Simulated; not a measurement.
# V_S-Al_Cd (−1) in a 54-atom cell of CdS (F-43m)

One charge state (−1) of a complex in CdS (F-43m), run in a cell of 54 host atoms with 1 site emptied and Al put on another atom's site.

Method: plane-wave PAW DFT, r2SCAN; relaxation and single points of a defect supercell at fixed charge in a uniform background.

### 1. Set-up

The cell holds 53 atoms: 26 Cd, 26 S and 1 Al. Cell: a = 12.471 Å, b = 12.471 Å, c = 12.471 Å, α = 60.0°, β = 60.0°, γ = 60.0°. It derives from CdS (space group F-43m). Nearest the centre at fractional (0.292, 0.625, 0.625): Al34 at 1.27 Å, Cd28 at 3.20 Å, Cd16 at 3.20 Å, Cd32 at 3.20 Å, S15 at 3.20 Å, S11 at 3.20 Å, S27 at 3.20 Å, S21 at 4.35 Å. The cell carries charge −1.

Known beforehand: the electronic dielectric constant, 6.49, and the static one, 10.34, computed on the host (DFPT, PBEsol, on the r2SCAN cell), and a cell off the functional's own equilibrium shifts the ionic part.

The cell's shortest repeat is 12.5 Å.

The total moment is held at 2 μB.

### 2. Relaxation, r2SCAN

Random displacements of about 0.05 Å break the site symmetry at the start, so that the relaxation can reach a distorted minimum if there is one. Forces are taken at one point at (¼, ¼, ¼). The cell holds 1 electron more than the neutral one, with a uniform background that keeps it neutral on the whole. The moment is locked at 2 μB to get this spin state; other moments, where tried, are runs of their own.

qm1_M2.relax/input.yaml

```yaml
crystal:
  lattice:
    - [0.0, 8.81802968, 8.81802968]
    - [8.81802968, 0.0, 8.81802968]
    - [8.81802968, 8.81802968, 0.0]
  atoms:
    - { symbol: Cd, position: [0.0, 0.0, 0.0] }
    - { symbol: S, position: [0.25, 0.25, 0.25] }
    - { symbol: Cd, position: [0.0, 0.0, 0.33333333] }
    - { symbol: S, position: [0.25, 0.25, 0.58333333] }
    - { symbol: Cd, position: [0.0, 0.0, 0.66666667] }
    - { symbol: S, position: [0.25, 0.25, 0.91666667] }
    - { symbol: Cd, position: [0.0, 0.33333333, 0.0] }
    - { symbol: S, position: [0.25, 0.58333333, 0.25] }
    - { symbol: Cd, position: [0.0, 0.33333333, 0.33333333] }
    - { symbol: Cd, position: [0.0, 0.33333333, 0.66666667] }
    - { symbol: S, position: [0.25, 0.58333333, 0.91666667] }
    - { symbol: Cd, position: [0.0, 0.66666667, 0.0] }
    - { symbol: S, position: [0.25, 0.91666667, 0.25] }
    - { symbol: Cd, position: [0.0, 0.66666667, 0.33333333] }
    - { symbol: S, position: [0.25, 0.91666667, 0.58333333] }
    - { symbol: Cd, position: [0.0, 0.66666667, 0.66666667] }
    - { symbol: S, position: [0.25, 0.91666667, 0.91666667] }
    - { symbol: Cd, position: [0.33333333, 0.0, 0.0] }
    - { symbol: S, position: [0.58333333, 0.25, 0.25] }
    - { symbol: Cd, position: [0.33333333, 0.0, 0.33333333] }
    - { symbol: S, position: [0.58333333, 0.25, 0.58333333] }
    - { symbol: Cd, position: [0.33333333, 0.0, 0.66666667] }
    - { symbol: S, position: [0.58333333, 0.25, 0.91666667] }
    - { symbol: Cd, position: [0.33333333, 0.33333333, 0.0] }
    - { symbol: S, position: [0.58333333, 0.58333333, 0.25] }
    - { symbol: Cd, position: [0.33333333, 0.33333333, 0.33333333] }
    - { symbol: S, position: [0.58333333, 0.58333333, 0.58333333] }
    - { symbol: Cd, position: [0.33333333, 0.33333333, 0.66666667] }
    - { symbol: S, position: [0.58333333, 0.58333333, 0.91666667] }
    - { symbol: Cd, position: [0.33333333, 0.66666667, 0.0] }
    - { symbol: S, position: [0.58333333, 0.91666667, 0.25] }
    - { symbol: Cd, position: [0.33333333, 0.66666667, 0.33333333] }
    - { symbol: S, position: [0.58333333, 0.91666667, 0.58333333] }
    - { symbol: Al, position: [0.33333333, 0.66666667, 0.66666667] }
    - { symbol: S, position: [0.58333333, 0.91666667, 0.91666667] }
    - { symbol: Cd, position: [0.66666667, 0.0, 0.0] }
    - { symbol: S, position: [0.91666667, 0.25, 0.25] }
    - { symbol: Cd, position: [0.66666667, 0.0, 0.33333333] }
    - { symbol: S, position: [0.91666667, 0.25, 0.58333333] }
    - { symbol: Cd, position: [0.66666667, 0.0, 0.66666667] }
    - { symbol: S, position: [0.91666667, 0.25, 0.91666667] }
    - { symbol: Cd, position: [0.66666667, 0.33333333, 0.0] }
    - { symbol: S, position: [0.91666667, 0.58333333, 0.25] }
    - { symbol: Cd, position: [0.66666667, 0.33333333, 0.33333333] }
    - { symbol: S, position: [0.91666667, 0.58333333, 0.58333333] }
    - { symbol: Cd, position: [0.66666667, 0.33333333, 0.66666667] }
    - { symbol: S, position: [0.91666667, 0.58333333, 0.91666667] }
    - { symbol: Cd, position: [0.66666667, 0.66666667, 0.0] }
    - { symbol: S, position: [0.91666667, 0.91666667, 0.25] }
    - { symbol: Cd, position: [0.66666667, 0.66666667, 0.33333333] }
    - { symbol: S, position: [0.91666667, 0.91666667, 0.58333333] }
    - { symbol: Cd, position: [0.66666667, 0.66666667, 0.66666667] }
    - { symbol: S, position: [0.91666667, 0.91666667, 0.91666667] }
  host:
    repeats: [3, 3, 3]
    atoms:
      - { symbol: Cd, position: [0.0, 0.0, 0.0] }
      - { symbol: S, position: [0.75, 0.75, 0.75] }
total_charge: -1
basis:
  ecutwfc: 500
  xc_grid: 2
hamiltonian:
  xc: r2scan
  pseudopotentials: { kind: paw, paw: { folder: soft_1 } }
kpoints:
  mp_grid: { grid: [1, 1, 1], shift: [0.25, 0.25, 0.25] }
magnetization:
  spin_polarized: true
  initial_magnetization: 2
  spin_locking: { lock_magnetization: hard }
scf:
  occupations: { method: fixed }
  max_iter: 100
output:
  forces: true
  charged_corrections:
    epsilon: 6.49
    static_epsilon: 10.34
    defect_position: [0.291667, 0.625, 0.625]
relax:
  f_tol: 0.02
  max_steps: 80
  random_displacement: { amplitude: 0.05, seed: 8421 }
checkpoint:
  write: "../qm1_M2.relax.run"
  compress: false
  write_wavefunctions: true
  write_every: 100000
```

Run with:

```console
> dft run input.yaml --threads 32 --pin off --max-ram 56524MiB --backend cuda --events-out ev --progress --plain --runs-dir out --max-vram 78GiB
```

Output:

```text
Warning: This run holds its total moment fixed (magnetization.spin_locking.lock_magnetization: hard) and mixes its density by anderson or broyden (scf.mixing.algorithm, typed or taken by auto). Slabs  [...]
Engine: dft, aarch64-unknown-linux-gnu
[...]
Pseudopotential: Cd, paw, valence charge 20, recommended cutoff 500 eV (meta_gga), soft_1/Cd.paw
Pseudopotential: S, paw, valence charge 6, recommended cutoff 500 eV (meta_gga), soft_1/S.paw
Pseudopotential: Al, paw, valence charge 3, recommended cutoff 500 eV (meta_gga), soft_1/Al.paw
Functional definition: r2SCAN
[...]
Crystal: 53 atoms, lattice volume = 1371.338 Å³
Basis set: ecut = 500 eV, 34717 PW (Γ), exchange–correlation on 192×192×192 points (8 copies of the dense FFT grid, shifted against one another)
[...]
Functional: x = r2scan, c = r2scan; τ floored in thin density (d = 2e-4 eV/Å³)
[...]
SCF iter   1: F=—  HF=-239094.145590 eV  |F-HF|=—  |Δ(HF+E_count)|=         —  Δρ=1.48e-2 (↑1.33e-2 ↓1.48e-2)  dr2=9.22e0  dr2_τ=1.23e-1  dr2_m=5.12e-2  M=2.000 μB ∫|m|=2.000 μB  β_m=1.20  ethr=1.36e- [...]
[...]
spin=Collinear: Resta preconditioning applied to the charge; magnetization (m = ρ↑ − ρ↓) channel mixes plain (no charge-response kernel on spin).
SCF iter   2: F=—  HF=-239094.508032 eV  |F-HF|=—  |Δ(HF+E_count)|=   3.62e-1  Δρ=1.01e-2 (↑1.01e-2 ↓1.00e-2)  dr2=4.81e0  dr2_τ=6.59e-2  dr2_m=1.73e-3  M=2.000 μB ∫|m|=2.051 μB  β_m=1.20  ethr=1.36e- [...]
[...]
SCF 1 converged in 12 iterations: F = -239095.059770 eV  dr2 = 1.83e-6
[...]
SCF 2 converged in 8 iterations: F = -239095.950436 eV  dr2 = 1.97e-5
[...]
SCF 9 converged in 2 iterations: F = -239096.552834 eV  dr2 = 3.43e-8
[...]
--- Relaxed structure (8 steps of the walk, 8 accepted, 0 SCFs on fresh bases) ---
[...]
```

The job ended after 14 s (1 × NVIDIA GB200 with 32 threads of Arm Neoverse V2, shared host; peak memory 3.2 GiB).

The steps of the relaxation:

```csv
step,energy less that of the first step (eV),largest force component (eV/Å)
1,0.0000,0.8487
2,-0.8907,0.4084
3,-1.2729,0.2946
4,-1.3560,0.2839
5,-1.4731,0.1264
6,-1.4907,0.0185
7,-1.4907,0.0185
8,-1.4931,0.0175
```

The atoms that moved most (Å, from the sites as typed, ahead of the random displacement, the mean shift of all atoms taken out):

```csv
atom,dx,dy,dz,length
Cd16,-0.458,0.253,0.252,0.580
Cd32,0.252,0.253,-0.458,0.580
Cd28,0.248,-0.456,0.248,0.575
S11,-0.049,-0.051,0.199,0.211
S27,0.198,-0.050,-0.050,0.210
S15,-0.049,0.198,-0.049,0.209
S13,-0.066,0.111,-0.127,0.181
S47,-0.127,-0.066,0.110,0.181
```

The largest force component ends at 0.0175 eV/Å, within the tolerance of 0.02 eV/Å. The energy fell by 1.49 eV, counted from the randomly displaced start.

Neighbours of the ideal centre at the end:

```csv
atom,distance (Å)
Al34,1.438
Cd16,2.774
Cd32,2.776
Cd28,2.783
S11,3.093
S15,3.093
S27,3.094
S51,4.200
S13,4.200
S47,4.202
S25,4.204
S6,4.205
S21,4.207
```

### 3. Single point

Defect states can disperse in a cell of this size, so the energy is taken again at a 2×2×2 shifted mesh, on the relaxed structure. This run also reports how far each state near the gap is spread, and the spin density at the nuclei.

The sampling is now a 2×2×2 shifted mesh.

qm1_M2.point/input.yaml

```yaml
crystal:
  checkpoint: "../qm1_M2.relax.run"
  host: checkpoint
total_charge: -1
basis:
  ecutwfc: 500
  xc_grid: 2
hamiltonian:
  xc: r2scan
  pseudopotentials: { kind: paw, paw: { folder: soft_1 } }
kpoints:
  mp_grid: { grid: [2, 2, 2], shift: [0.5, 0.5, 0.5] }
magnetization:
  spin_polarized: true
  initial_magnetization: 2
  spin_locking: { lock_magnetization: hard }
scf:
  occupations: { method: fermi_dirac, width: 0.01 }
  max_iter: 100
output:
  forces: true
  eigenvalues: true
  charged_corrections:
    epsilon: 6.49
    static_epsilon: 10.34
    defect_position: [0.291667, 0.625, 0.625]
  eigenstates: { localisation: true }
  populations: true
  efg: {}
  band_densities: [{ bands: [v1, v1] }, { bands: [c1, c1] }]
  write_density: true
  write_potential: true
  volumetric_format: npy
  elf: true
checkpoint:
  read: "../qm1_M2.relax.run"
  write: "../qm1_M2.point.run"
  compress: false
  write_wavefunctions: false
  write_every: 100000
```

Output:

```text
[...]
crystal.checkpoint: the structure is that of <dir>, a `relax` run, at its step 8: its result, under r2scan at a charge of -1 e; 53 atoms read, 0 with a starting moment; crystal.structure_sha256 for th [...]
Cd: output.efg is read without spin–orbit coupling, which moves field gradients at and beside such atoms by some per cent and up to a factor of two; PAW files take it under magnetization.noncollinear  [...]
[...]
Crystal: 53 atoms, lattice volume = 1371.338 Å³
Basis set: ecut = 500 eV, 34717 PW (Γ), exchange–correlation on 192×192×192 points (8 copies of the dense FFT grid, shifted against one another)
Bands: 410, of which v1, the nominal top of the filled ones, is band 340 counted from 1 (339 counted from 0)
[...]
k-points: 4 of 8 (time reversal used)
[...]
SCF 1 converged in 13 iterations: F = -239097.741482 eV  dr2 = 1.77e-8
[...]
SCF converged after 13 iterations
[...]
--- Löwdin populations: 53 sites ---
[...]
spilling = 0.007513 (of n_electrons = 680.000000)
--- Band densities, each state counted as filled ---
[...]
```

Elapsed: 13 s, on 1 × NVIDIA GB200 with 32 threads; peak memory 3.7 GiB.

Under r2SCAN at a 2×2×2 shifted mesh the largest force component on this structure is 0.21 eV/Å, so it isn't at rest in these settings.

States next to the filling edge at the first k-point, on the run's own zero (eigenstates.tsv). The participation number counts the atoms that a state is spread over, of 53; bands count from 0.

```csv
spin,band,energy (eV),occupation,participation,largest share on,share
down,333,5.570,1.00,20.8,S6,0.08
down,334,5.616,1.00,26.1,S25,0.08
down,335,5.616,1.00,26.0,S13,0.07
down,336,5.905,1.00,28.8,S41,0.06
down,337,5.905,1.00,28.8,S49,0.06
down,338,5.971,1.00,14.6,Cd16,0.13
down,339,8.109,0.00,48.0,Al34,0.04
down,340,8.964,0.00,19.2,Al34,0.18
down,341,9.231,0.00,14.5,Cd28,0.16
down,342,9.232,0.00,14.6,Cd32,0.19
down,343,9.260,0.00,39.7,Al34,0.08
up,335,5.597,1.00,26.3,S13,0.07
up,336,5.792,1.00,22.8,Cd16,0.09
up,337,5.889,1.00,28.7,S41,0.06
up,338,5.889,1.00,28.7,S49,0.06
up,339,7.629,1.00,7.3,Al34,0.34
up,340,8.228,1.00,40.7,Al34,0.08
up,341,9.072,0.00,12.6,Cd16,0.18
up,342,9.073,0.00,12.6,Cd32,0.20
up,343,9.161,0.00,44.5,Al34,0.04
up,344,9.376,0.00,39.5,Cd48,0.05
up,345,9.510,0.00,30.9,Cd24,0.08
```

Under r2SCAN at the first k-point of a 2×2×2 shifted mesh, the highest filled state is spin up, spread over 41 of 53 atoms, and the lowest empty one, 0.12 eV below it, is spin down, spread over 48 of 53 atoms.

The largest moments in the atoms' spheres: Al34 0.17, S15 0.04, S11 0.04, S27 0.04, Cd32 0.04, Cd16 0.04 μB.

Contact couplings A = (2/3) μ0 ge μB gN μN ρs / (2S h), for each element's most abundant magnetic isotope:

```csv
atom,isotope,distance from the centre (Å),contact spin density (e/Å³),A (MHz)
Cd28,111Cd,2.78,9.70,-684.0
Cd16,111Cd,2.77,9.66,-681.2
Cd32,111Cd,2.78,9.65,-680.6
Al34,27Al,1.44,6.31,544.7
Cd48,111Cd,6.66,4.01,-282.8
Cd18,111Cd,6.66,4.00,-282.4
Cd40,111Cd,6.66,4.00,-282.0
Cd30,111Cd,5.35,2.55,-179.7
Cd52,111Cd,5.35,2.55,-179.6
Cd22,111Cd,5.35,2.54,-179.0
```

From the caveats of place-levels on the r2SCAN run of this state at a 2×2×2 shifted mesh, each cut to its opening words:

- charge −1 (2 μB): it parts from the run at its places by a charge that spreads by about 2.7 Å along one vector (1.8 Å or more is wide), by its potential at epsilon 6.49, taken [...]
- charge −1 (2 μB): the host's ions (past the first shell or, of a walk that freed a part, those that it held) aren't shown at rest: they stand up to 0.180 Å off their sites, 4.26 [...]
- charge −1 (2 μB): the far atoms show a dipole or second moment of the defect's charge, for which the correction takes or leaves out 0.208 eV: further moments aren't read, and [...]
- charge −1 (2 μB): its sublattices stand up to 0.0218 Å off the host's, which by the two runs' forces adds about -0.04 eV to its energy against the host's, and moves the band [...]
- charge −1 (2 μB): its displacements don't fall off away from the defect: farther atoms stand 0.061 Å off the host's places
- charge −1 (2 μB): its moments are held at its close (magnetization.spin_locking), by a field of 0.094 eV a Bohr magneton, and its energy and levels are of the state that this [...]
- charge −1 (2 μB): flagged: stability check not made

### 4. Results

| Quantity | Value |
| --- | --- |
| charge | −1 |
| total moment | 2.00 μB, locked in the input |
| energy over the lowest state of this charge, uncorrected | 0.67 eV |
| energy gained in the first finished relaxation of this state as set up | 1.49 eV, from the randomly displaced start |
| largest displacement from the ideal sites | 0.58 Å |
| atoms nearest to the centre | Al 1.44, Cd 2.77, Cd 2.78, Cd 2.78, S 3.09, S 3.09, S 3.09 Å |
| highest filled state at the first k-point | spin up, spread over 41 of 53 atoms |
| lowest empty state at the first k-point | 0.12 eV below it, spin down, spread over 48 of 53 atoms |

**Reading.** At charge −1 the cell relaxes by 1.49 eV from its start (a figure that depends in part on that start) in its first finished relaxation; after the last one (r2SCAN) atoms stand up to 0.58 Å from the ideal sites; at the first k-point the highest filled state is spread over 41 of 53 atoms and the lowest empty one lies 0.12 eV below it. place-levels (r2SCAN) holds charge −1 at 0 μB (lowest) and 2 μB (0.65 eV over the lowest), and puts (0/−1) at 1.72 eV (no change of the lowest state) above the valence top, with a gap of 1.54 eV. Another run of this charge, with another spin or start, lies 0.67 eV lower under r2SCAN at a 2×2×2 shifted mesh, so this is not the ground state. The energy fell by 1.493 eV from the randomly displaced start; against the sites as typed, Cd16 ends farthest off, by 0.58 Å, once the mean shift is taken out. Limits: r2SCAN makes the gap too small and tends to spread out bound carriers; spin–orbit coupling, which can matter with heavy atoms, is left out; force components of up to 0.21 eV/Å remain in a run at the final settings.

[Logs are printed without paths, hosts, clocks, repeated set-up lines and the standing remarks that a program may print on its own settings, such as how far it seeks lower states.]

[Hosts, paths, dates, database ids (printed as entryN), source tags and the programs' standing remarks are cut or masked in the printed files.]

[A defect's name tells the site on which it was built; relaxed atoms can leave that site.]

[For some hosts the program warned that the k-mesh of the response run may be too coarse for force constants and the static dielectric constant; such warnings are not shown here.]
